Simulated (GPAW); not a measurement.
# Cost against accuracy in the optics of BaO, part 2 of 2

How far do the settings move the optical read-outs of BaO? The cell comes from an older database entry, whose edges can differ from later determinations, mostly by under a per cent.

GPAW 26.7.0; DFT, PBE, plane-wave PAW (GPAW data sets), scalar-relativistic, RPA, optical limit.

So far. Step 6 (Scissors of 1.2 eV): ε∞ goes from 4.09 to 3.67 and the main peak goes from 7.61 to 8.80 eV, at about the same cost with the bands' step included (this step alone took 11 s, against 11 s). Step 6 (Scissors of 1.2 eV): The most distinct maxima of the Im ε (base run) lie at 6.66, 7.61 and 13.17 eV, the highest at 7.61 eV. 

The database entry behind the starting cell differs from later determinations by our own check (about 0.7 % short), so it need not match the best structure at ambient conditions.

**7. Scissors of 1.6 eV (continued)**

The runs together. Table of Im ε by photon energy; read off at these points:

```
photon energy (eV)  base run  scissors of 1.6 eV
             0.000         0                   0
             0.250   0.00642             0.00259
             0.500    0.0132             0.00524
             0.750    0.0208             0.00798
             1.000    0.0300              0.0109
             1.250    0.0422              0.0140
             1.500    0.0605              0.0175
             1.750    0.0950              0.0215
             2.000     0.200              0.0261
             2.250     0.397              0.0317
             2.500     0.779              0.0388
             2.750     0.716              0.0484
             3.000     0.862              0.0626
             3.250     0.916              0.0876
             3.500     0.806               0.149
             3.750     0.962               0.358
             4.000      1.21               0.597
             4.250      1.01               0.884
             4.500      1.64               0.732
             4.750      1.63               0.963
             5.000      1.82               0.887
             5.250      2.29               0.833
             5.500      2.13                1.24
             5.750      2.71                1.04
             6.000      3.12                1.31
             6.250      3.93                1.76
             6.500      4.45                1.65
             6.656      4.86                1.98
             6.750      4.53                2.24
             7.000      4.23                2.10
             7.250      4.61                2.46
             7.500      5.53                3.23
             7.612      5.80                3.12
             7.750      5.62                3.48
             8.000      5.20                4.33
             8.250      3.82                4.83
             8.454      4.32                4.11
             8.500      4.22                4.10
             8.750      3.66                4.53
             9.000      3.47                5.00
             9.218      3.39                5.80
             9.250      3.34                5.76
             9.500      2.87                5.66
             9.750      2.46                4.08
            10.000      2.14                4.27
            10.250      1.61                3.87
            10.500      1.38                3.44
            10.750      1.02                3.51
            11.000     0.971                3.10
            11.250     0.751                2.55
            11.500     0.659                2.39
            11.750     0.729                1.74
            12.000     0.976                1.49
            12.250      1.35                1.14
            12.500      1.27                1.01
            12.750     0.970               0.850
            13.000      1.23               0.692
            13.169      1.53               0.658
            13.250      1.43               0.679
            13.500      1.23               0.848
            13.750      1.18                1.24
```

ε∞ goes from 4.09 to 3.56 and the main peak goes from 7.61 to 9.21 eV, at about the same cost with the bands' step included (this step alone took 11 s, against 11 s).

**8. Scissors of 2 eV**

Contents of df.py:

```python
from gpaw.response.df import DielectricFunction

df = DielectricFunction('full.gpw', frequencies={'type': 'nonlinear', 'domega0': 0.03, 'omega2': 8},
                        ecut=50,
                        eta=0.15,
                        nbands=40,
                        eshift=2.0,
                        txt='df.txt')
for direction in ['x']:
    df.get_dielectric_function(xc='RPA', direction=direction, filename=f'df_{direction}.csv')
```

On the command line:

```bash
$ OMP_NUM_THREADS=1 python df.py
```

It took 11 s on 1 thread of Arm Neoverse V1, shared host; peak memory 0.24 GiB.

Read-outs, printed or worked out from the files:

| Property | Result |
| --- | --- |
| electronic dielectric constant ε∞, mean over x, y and z (by symmetry where fewer were run) | 3.458 |
| main peak of Im epsilon, first axis | 9.608 eV |

The runs together. Im ε against photon energy; read off at these points:

```
photon energy (eV)  base run  scissors of 2 eV
              0.00         0                 0
              0.50    0.0132           0.00441
              1.00    0.0300           0.00911
              1.50    0.0605            0.0145
              2.00     0.200            0.0210
              2.50     0.779            0.0299
              3.00     0.862            0.0438
              3.50     0.806            0.0721
              4.00      1.21             0.211
              4.50      1.64             0.791
              5.00      1.82             0.875
              5.50      2.13             0.819
              6.00      3.12              1.22
              6.50      4.45              1.66
              6.66      4.85              1.76
              7.00      4.23              1.83
              7.50      5.53              2.15
              7.61      5.80              2.38
              8.00      5.20              3.14
              8.50      4.22              4.47
              9.00      3.47              4.23
              9.50      2.87              5.53
              9.62      2.58              5.80
             10.00      2.14              5.21
             10.50      1.38              4.24
             11.00     0.971              3.49
             11.50     0.659              2.88
             12.00     0.976              2.15
             12.50      1.27              1.39
             13.00      1.23             0.981
             13.17      1.52             0.829
             13.50      1.23             0.662
```

ε∞ goes from 4.09 to 3.46 and the main peak goes from 7.61 to 9.61 eV, at about the same cost with the bands' step included (this step alone took 11 s, against 11 s).

**9. Runs side by side**

Times include the step that made the bands; memory is that of the last step alone.

Times are for 1 thread of Arm Neoverse V1, shared host. Results by setting:

```
no.                       run  electronic dielectric constant ε∞, mean over x, y and z (by symmetry where fewer were run)  main peak of Im epsilon, first axis (eV)  time  memory (GiB)
  1  dielectric function, RPA                                                                                       4.091                                     7.608  91 s          0.24
  2        scissors of 0.4 eV                                                                                       3.932                                     8.003  91 s          0.24
  3        scissors of 0.8 eV                                                                                       3.792                                     8.402  91 s          0.24
  4        scissors of 1.2 eV                                                                                       3.669                                     8.805  91 s          0.24
  5        scissors of 1.6 eV                                                                                       3.558                                     9.209  91 s          0.24
  6          scissors of 2 eV                                                                                       3.458                                     9.608  91 s          0.24
```

**10. Results**

- electronic dielectric constant ε∞, mean over x, y and z (by symmetry where fewer were run) (RPA): 4.09
- main peak of Im epsilon, first axis: 7.61 eV
- centre of weight of the strongest loss peak in the window, first axis: 10.9 eV

ε∞ moves most in “scissors of 2 eV” (-15 %), “scissors of 1.6 eV” (-13 %) and “scissors of 1.2 eV” (-10 %). On the mesh the gap is 1.98 eV and the least direct gap 2.07 eV, so on this mesh the band edges lie at different points. Across the runs of step 9 the electronic dielectric constant ε∞, mean over x, y and z (by symmetry where fewer were run) runs from 3.46 (scissors of 2 eV) to 4.09 (dielectric function, RPA). Excitons and phonon-assisted transitions are missing; PBE gaps are as a rule too small, which pulls the onset down and ε∞ up. Spin-orbit coupling is left out although heavy atoms are present. The sum runs over mesh points, so small or evenly spaced maxima can still be ripples of the mesh. In this version of GPAW the matrix elements of the optical limit are incomplete, which can lower ε − 1 by up to a tenth where first-row anions or d states rule, and shift it by more in d metals.

[Machine, clock and banner lines and Python warnings are left out of the logs.]

[Logs are printed without paths, hosts, clocks, repeated set-up lines and the standing remarks that a program may print on its own settings, such as how far it seeks lower states.]

[Hosts, paths, dates, database ids (printed as entryN), source tags and the programs' standing remarks are cut or masked in the printed files.]
